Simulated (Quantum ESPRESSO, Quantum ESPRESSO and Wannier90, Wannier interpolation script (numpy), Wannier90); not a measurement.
## Spin Hall response of Si2Mo

How well does Si2Mo turn a charge current into a spin current?

Method: PBE, plane waves, spinors with spin–orbit coupling; Wannier interpolation, in Quantum ESPRESSO and Wannier90.

Most raw output is cut from this account.

The database entry behind the starting cell is an old determination (1927), so it need not match the best structure at ambient conditions.

## (1) The structure

It takes space group I4/mmm (No. 139, tetragonal). The conventional cell has a = 3.200 Å, b = 3.200 Å, c = 7.861 Å, α = 90.00°, β = 90.00°, γ = 90.00°. Si has 5 Si at 2.61 to 2.63 Å and 5 Mo at 2.62 Å nearest. Mo has 10 Si at 2.62 Å nearest. Farther neighbours are not listed.

The cell is taken from the Crystallography Open Database. 

## (2) The state with spin–orbit coupling

Without spin–orbit coupling the spin Hall conductivity of a non-magnetic crystal vanishes, so the run uses two-component states. It also sets the energy scale for the windows of the Wannier step.

Contents of scf.in:

```
&control
  calculation = 'scf', prefix = 'w', outdir = './tmp', pseudo_dir = './pseudo'
/
&system
  ibrav = 0, nat = 3, ntyp = 2
  ecutwfc = 68
  occupations = 'smearing', smearing = 'fd', degauss = 0.003675
  nbnd = 45
  noncolin = .true., lspinorb = .true.
/
&electrons
  conv_thr = 1e-09, mixing_beta = 0.4, mixing_mode = 'plain', electron_maxstep = 100
/
CELL_PARAMETERS angstrom
 -1.60000000 1.60000000 3.93050000
 1.60000000 -1.60000000 3.93050000
 1.60000000 1.60000000 -3.93050000
ATOMIC_SPECIES
 Si 1.0 Si.upf
 Mo 1.0 Mo.upf
ATOMIC_POSITIONS crystal
 Si 0.33300000 0.33300000 0.00000000
 Si 0.66700000 0.66700000 0.00000000
 Mo 0.00000000 0.00000000 0.00000000
K_POINTS automatic
 9 9 9 0 0 0
```

On the command line:

```bash
$ OMP_NUM_THREADS=1 mpirun -n 4 pw.x -nk 4 -in scf.in > scf.out
```

The job ended after 1.9 min (4 MPI ranks of Intel Xeon Platinum 8259CL at 2.50GHz (Skylake/Cascade Lake), shared host).

This step gave:

* Fermi energy: 16.04 eV

The run, held to time reversal, converged; its Fermi energy lies at 16.04 eV on this program's zero.

## (3) Reference path

A path that lies mostly off the mesh serves as the test of the interpolation.

Contents of bands.in:

```
&control
  calculation = 'bands', prefix = 'w', outdir = './tmp', pseudo_dir = './pseudo', verbosity = 'low'
/
&system
  ibrav = 0, nat = 3, ntyp = 2
  ecutwfc = 68
  occupations = 'smearing', smearing = 'fd', degauss = 0.003675
  nbnd = 45
  noncolin = .true., lspinorb = .true.
/
&electrons
  conv_thr = 1e-09, mixing_beta = 0.4, mixing_mode = 'plain', electron_maxstep = 100, diago_full_acc = .true.
/
CELL_PARAMETERS angstrom
 -1.60000000 1.60000000 3.93050000
 1.60000000 -1.60000000 3.93050000
 1.60000000 1.60000000 -3.93050000
ATOMIC_SPECIES
 Si 1.0 Si.upf
 Mo 1.0 Mo.upf
ATOMIC_POSITIONS crystal
 Si 0.33300000 0.33300000 0.00000000
 Si 0.66700000 0.66700000 0.00000000
 Mo 0.00000000 0.00000000 0.00000000
K_POINTS crystal_b
6
 0.00000000 0.00000000 0.00000000 10
 -0.00000000 0.00000000 0.50000000 10
 0.25000000 0.25000000 0.25000000 10
 -0.00000000 0.50000000 0.00000000 10
 0.00000000 0.00000000 0.00000000 10
 0.50000000 0.50000000 -0.50000000 10
```

On the command line:

```bash
$ OMP_NUM_THREADS=1 mpirun -n 4 pw.x -nk 4 -in bands.in > bands.out
```

Wall time 80 s (4 MPI ranks); 5.3 min of CPU time.

## (4) Non-self-consistent run

This interface needs every point of a uniform mesh, without symmetry, and many empty states for the outer window.

Contents of nscf.in:

```
&control
  calculation = 'nscf', prefix = 'w', outdir = './tmp', pseudo_dir = './pseudo', verbosity = 'low'
/
&system
  ibrav = 0, nat = 3, ntyp = 2
  ecutwfc = 68
  occupations = 'smearing', smearing = 'fd', degauss = 0.003675
  nbnd = 78
  noncolin = .true., lspinorb = .true.
  nosym = .true., noinv = .true.
/
&electrons
  conv_thr = 1e-09, mixing_beta = 0.4, mixing_mode = 'plain', electron_maxstep = 100, diago_full_acc = .true.
/
CELL_PARAMETERS angstrom
 -1.60000000 1.60000000 3.93050000
 1.60000000 -1.60000000 3.93050000
 1.60000000 1.60000000 -3.93050000
ATOMIC_SPECIES
 Si 1.0 Si.upf
 Mo 1.0 Mo.upf
ATOMIC_POSITIONS crystal
 Si 0.33300000 0.33300000 0.00000000
 Si 0.66700000 0.66700000 0.00000000
 Mo 0.00000000 0.00000000 0.00000000
K_POINTS crystal
216
 0.0000000000 0.0000000000 0.0000000000 0.00462963
 0.0000000000 0.0000000000 0.1666666667 0.00462963
 0.0000000000 0.0000000000 0.3333333333 0.00462963
 ... (the rest of the uniform mesh)
```

On the command line:

```bash
$ OMP_NUM_THREADS=1 mpirun -n 4 pw.x -nk 4 -in nscf.in > nscf.out
```

Run time: 10 min. Hardware: 4 MPI ranks; 42 min of CPU time.

## (5) Overlaps, projections and spin matrices

Overlaps between neighbouring points give spreads and the position operator; the spin matrices serve the spin current.

Contents of pw2wan.in:

```
&inputpp
  outdir = './tmp', prefix = 'w', seedname = 'w'
  write_mmn = .true., write_amn = .true., write_spn = .true., spn_formatted = .true.
/
```

On the command line:

```bash
$ OMP_NUM_THREADS=1 mpirun -n 4 pw2wannier90.x -in pw2wan.in > pw2wannier90.out
```

Run time: 2.1 min. Hardware: 4 MPI ranks.

## (6) Wannier90

The subspace is chosen for smoothness across the zone with the frozen states kept; with no localisation steps the functions are the projections of the trial orbitals on that subspace.

Contents of w.win:

```
num_wann = 34
num_bands = 70
exclude_bands = 1-8
dis_win_max = 46.07
dis_froz_max = 19.04
dis_num_iter = 100
dis_conv_tol = 1e-7
dis_mix_ratio = 0.8
num_iter = 0
conv_tol = 1e-6
conv_window = 4
num_print_cycles = 50
guiding_centres = true
spinors = true
spn_formatted = true
write_u_matrices = true
begin projections
f=0.333000,0.333000,0.000000:s;p
f=0.667000,0.667000,0.000000:s;p
f=0.000000,0.000000,0.000000:s;p;d
end projections
begin unit_cell_cart
ang
 -1.60000000 1.60000000 3.93050000
 1.60000000 -1.60000000 3.93050000
 1.60000000 1.60000000 -3.93050000
end unit_cell_cart
begin atoms_frac
Si 0.33300000 0.33300000 0.00000000
Si 0.66700000 0.66700000 0.00000000
Mo 0.00000000 0.00000000 0.00000000
end atoms_frac
mp_grid = 6 6 6
begin kpoints
 0.0000000000 0.0000000000 0.0000000000
 0.0000000000 0.0000000000 0.1666666667
 0.0000000000 0.0000000000 0.3333333333
 ... (the rest of the uniform mesh)
end kpoints
```

On the command line:

```bash
$ OMP_NUM_THREADS=1 mpirun -n 4 wannier90.x w > wannier90.out
```

Wannier90's subspace iteration was stopped at its cap, which is common practice; the check of the interpolation is the first test of the model.

This step gave:

```yaml
gauge_invariant_spread: 33.69 Å²
diagonal_spread: 0.006404 Å²
off_diagonal_spread: 30.12 Å²
total_spread: 63.82 Å²
```

## (7) Check of the interpolation

Before any sum the model is held against the path.

Contents of w.win:

```
(the same file with)
geninterp = true
```

On the command line:

```bash
$ OMP_NUM_THREADS=1 postw90.x w > geninterp.out
```

Wannier model against the run's bands. The electronic bands at the labelled points (eV, zero at the Fermi level; # counts the bands kept):

| point | #7 | #8 | #9 | #10 | #11 | #12 | #13 | #14 |
| --- | --- | --- | --- | --- | --- | --- | --- | --- |
| Γ | -2.63 | -2.63 | -2.57 | -2.57 | 0.48 | 0.48 | 3.26 | 3.26 |
| halfway | -2.63 | -2.63 | -2.35 | -2.35 | -1.64 | -1.64 | 2.89 | 2.89 |
| X | -4.44 | -4.44 | -3.00 | -3.00 | -1.08 | -1.08 | 2.38 | 2.38 |
| halfway | -3.53 | -3.53 | -2.68 | -2.68 | -1.36 | -1.36 | 1.26 | 1.26 |
| P | -2.72 | -2.72 | -2.04 | -2.04 | -1.96 | -1.96 | 0.31 | 0.31 |
| halfway | -3.12 | -3.12 | -1.85 | -1.85 | -1.75 | -1.75 | 0.44 | 0.44 |
| N | -2.56 | -2.56 | -2.44 | -2.44 | -0.45 | -0.45 | 2.33 | 2.33 |
| halfway | -2.16 | -2.16 | -1.99 | -1.99 | -1.16 | -1.16 | 1.63 | 1.63 |
| Γ | -2.63 | -2.63 | -2.57 | -2.57 | 0.48 | 0.48 | 3.26 | 3.26 |
| halfway | -2.08 | -2.08 | -2.03 | -2.03 | 0.55 | 0.55 | 1.70 | 1.70 |
| M | -0.56 | -0.56 | -0.52 | -0.52 | -0.48 | -0.48 | -0.42 | -0.42 |

The same for DFT:

| point | #7 | #8 | #9 | #10 | #11 | #12 | #13 | #14 |
| --- | --- | --- | --- | --- | --- | --- | --- | --- |
| Γ | -2.63 | -2.63 | -2.57 | -2.57 | 0.48 | 0.48 | 3.12 | 3.12 |
| X | -4.44 | -4.44 | -3.00 | -3.00 | -1.08 | -1.08 | 2.38 | 2.38 |
| P | -2.74 | -2.74 | -2.04 | -2.04 | -1.96 | -1.96 | 0.28 | 0.28 |
| N | -2.56 | -2.56 | -2.44 | -2.44 | -0.45 | -0.45 | 2.33 | 2.33 |
| Γ | -2.63 | -2.63 | -2.57 | -2.57 | 0.48 | 0.48 | 3.12 | 3.12 |
| M | -0.56 | -0.56 | -0.52 | -0.52 | -0.48 | -0.48 | -0.42 | -0.42 |

Read from the output:

* miss along the path near the Fermi energy, r.m.s.: 0.0101 eV
* miss along the path near the Fermi energy, largest: 0.0305 eV

## (8) Interpolation on dense meshes

The spin Berry curvature peaks sharply where spin–orbit coupling splits states near the Fermi energy, so the sum is repeated on finer meshes, and a temperature smooths the occupation step.

A script takes Wannier90's subspace and gauge as they are, with no iterations of its own, and reads the exact spin matrices. Pairs of states closer than 0.02 eV are damped in the spin and orbital sums (the key broadening serves the optics alone). Meshes are rounded to multiples of the Wannier mesh, and the results are averaged over the point group, which imposes its zeros and equalities. 

Contents of berry.in:

```
seed = w
model = wannier90
reduce_mesh = true
fermi_energy = 16.03773
temperature = 300
threads = 4
electrons = 14
meshes = 18 18 18  42 42 42  66 66 66
outer_window = 2.43 46.07
frozen_window = 2.43 19.04
broadening = 0.1
```

On the command line:

```bash
$ python berry.py berry.in
```

Counting electrons on the dense mesh moves the Fermi energy by +61 meV from the typed one; the mesh and smearing of the self-consistent run and the miss of the model all enter. All sums of the script use the moved value.

The model follows the run's bands within 1.5 eV of the Fermi energy to 10 meV r.m.s. and 30 meV at worst, inside the 50 and 400 meV that were set as limits.

On the meshes from coarse to fine the spin Hall component z:xy at 300 K reads -83, -78 and -79 (hbar/e) S/cm. The last step changes it by about 1 %, so at the Fermi energy the sum has settled for this model.

T = 300 K, mesh [66, 66, 66]. Table of spin Hall conductivity by shift of the Fermi energy, zero at the neutral filling; values in (hbar/e) S/cm:

| shift of the Fermi energy (eV) | z:xy | x:yz | y:zx |
| --- | --- | --- | --- |
| -1.50 | -141 | -116 | -105 |
| -1.40 | -124 | -149 | -136 |
| -1.30 | -108 | -137 | -122 |
| -1.20 | -91.9 | -115 | -96.8 |
| -1.10 | -80.2 | -95 | -76.2 |
| -1.00 | -73.6 | -80.7 | -62.7 |
| -0.90 | -69.6 | -71.1 | -53.1 |
| -0.80 | -65.2 | -62.8 | -43.6 |
| -0.65 | -52 | -24.8 | -20.4 |
| -0.55 | -58.7 | -12.1 | -8.9 |
| -0.45 | -87.6 | -13.7 | -7.9 |
| -0.35 | -91.9 | -8.6 | -9.7 |
| -0.25 | -89.7 | -5.3 | -10.3 |
| -0.15 | -85.9 | -2.7 | -9.8 |
| -0.05 | -81.2 | 0.1 | -8.1 |
| 0.00 | -78.9 | 1.6 | -7.3 |
| 0.05 | -76.1 | 3.2 | -5.9 |
| 0.15 | -70 | 6.7 | -2.9 |
| 0.25 | -63.5 | 10.9 | 0.9 |
| 0.35 | -55.5 | 17 | 7 |
| 0.45 | -44 | 27.1 | 17 |
| 0.55 | -28.8 | 38.3 | 38.9 |
| 0.65 | -47.1 | 31.1 | 34.8 |
| 0.80 | -53.8 | 6.1 | 12.7 |
| 0.90 | -51.2 | -29.7 | -25.8 |
| 1.00 | -90 | -27.3 | -21.8 |
| 1.10 | -125 | -24.5 | -17.3 |
| 1.20 | -124 | -21.8 | -12.7 |
| 1.30 | -132 | -20.4 | -9.3 |
| 1.40 | -141 | -19 | -6.1 |
| 1.50 | -150 | -17.8 | -3.5 |

Lorentzian half width 0.1 eV; sound only where both levels lie in the frozen window. The interband conductivity by photon energy:

| photon energy (eV) | Re xx = Re yy (S/cm) | Re zz (S/cm) |
| --- | --- | --- |
| 0.0000 | 294 | 346 |
| 0.2500 | 355 | 362 |
| 0.5000 | 459 | 412 |
| 0.7500 | 622 | 537 |
| 1.0000 | 831 | 783 |
| 1.2500 | 1167 | 1340 |
| 1.5000 | 1322 | 2452 |
| 1.7500 | 1459 | 3727 |
| 2.0000 | 1897 | 5457 |
| 2.2500 | 3700 | 10507 |
| 2.5000 | 5121 | 14514 |
| 2.7500 | 5818 | 15922 |
| 3.0000 | 6704 | 14262 |
| 3.2500 | 7652 | 12065 |
| 3.5000 | 10305 | 11233 |
| 3.7500 | 14286 | 12043 |
| 4.0000 | 17006 | 12511 |
| 4.2500 | 16876 | 10286 |
| 4.5000 | 14265 | 9910 |
| 4.7500 | 12299 | 8816 |
| 5.0000 | 12072 | 8032 |
| 5.2500 | 12282 | 8174 |
| 5.5000 | 12596 | 9897 |
| 5.7500 | 13125 | 10868 |
| 6.0000 | 13390 | 10864 |

## (9) Spin Hall conductivity by postw90

postw90 gives one component by its own formula, as a check of size and sign.

Contents of w.win:

```
(the same file with)
berry = true
berry_task = shc
shc_method = qiao
berry_kmesh = 18 18 18
shc_alpha = 1
shc_beta = 2
shc_gamma = 3
kubo_adpt_smr = false
kubo_smr_fixed_en_width = 0.05
fermi_energy_min = 15.0377
fermi_energy_max = 17.0377
fermi_energy_step = 0.1
```

On the command line:

```bash
$ OMP_NUM_THREADS=1 mpirun -n 4 postw90.x w > shc.out
```

T = 0 K, mesh [18, 18, 18]. The spin Hall conductivity, z:xy by shift of the Fermi energy, zero at the Fermi energy typed for the model:

| shift of the Fermi energy (eV) | spin Hall conductivity, z:xy ((hbar/e) S/cm) |
| --- | --- |
| -1.000 | -63.7 |
| -0.900 | -111 |
| -0.800 | -59.6 |
| -0.700 | -66.2 |
| -0.600 | -79 |
| -0.500 | -65.9 |
| -0.400 | -64.7 |
| -0.300 | -128 |
| -0.200 | -83.7 |
| -0.100 | -90.1 |
| 0.000 | -103 |
| 0.100 | -101 |
| 0.200 | -54.8 |
| 0.300 | -56.5 |
| 0.400 | -122 |
| 0.500 | -2.6 |
| 0.600 | 13.5 |
| 0.700 | -36.6 |
| 0.800 | -38.3 |
| 0.900 | -35.8 |
| 1.000 | -80.6 |

The scan is centred on the Fermi energy typed for the model. At zero temperature and on this coarse mesh it is a rough check: at zero shift it gives -103, and the dense sum at 300 K gave -78.9 for this component, at a Fermi energy moved by +61 meV. The two also damp close pairs of states differently (0.05 and 0.02 eV), which matters where spin–orbit splittings are that small.

## (10) Size in conductance quanta

The volume an atom is 13.42 Å³, and its cube root, d = 2.38 Å, serves as a length scale. One conductance quantum over that length gives (e²/h)/d = 3.874×10⁻⁵ S / 2.38×10⁻⁸ cm = 1628 S/cm. The computed -79 (ħ/e) × S/cm is -0.05 of that. For a sample with a resistivity of 50 μΩ cm (σ = 2×10⁴ S/cm, a value assumed for the example) the spin Hall angle, θ = (2e/ħ) σ_s/σ, would be 2 × -79/20000 = -0.79 %; authors who leave out the factor 2 quote half of that.

## (11) Outcome

| Property | Result |
| --- | --- |
| spin Hall conductivity z:xy (spin:current,field) at 300 K | -79 (hbar/e) S/cm |
| Wannier functions | 34, miss along the path 10 meV r.m.s. near the Fermi energy |

What this shows: The spin Hall conductivity z:xy is -79 (hbar/e) S/cm, a small value. Within ±1.0 eV this spin Hall component is largest in size, about -92, with the Fermi energy shifted by -0.35 eV; away from zero shift the mesh wasn't checked. Only the intrinsic part is computed; wherever there are carriers, scattering adds side-jump and skew parts of either sign.

[Logs and program files are shortened in this print: banners, set-up blocks, solver, clock and traceback lines can be left out without a mark of their own.]

[Logs are printed without paths, hosts, clocks, repeated set-up lines and the standing remarks that a program may print on its own settings, such as how far it seeks lower states.]

[Hosts, paths, dates, database ids (printed as entryN), source tags and the programs' standing remarks are cut or masked in the printed files.]

[Where a cell is said to come from a database of computed structures, the database is the Materials Project.]

[Lattice constants of own cells that a recipe calls measured were typed without a cited source.]

[This study's Quantum ESPRESSO runs used version 7.5.]
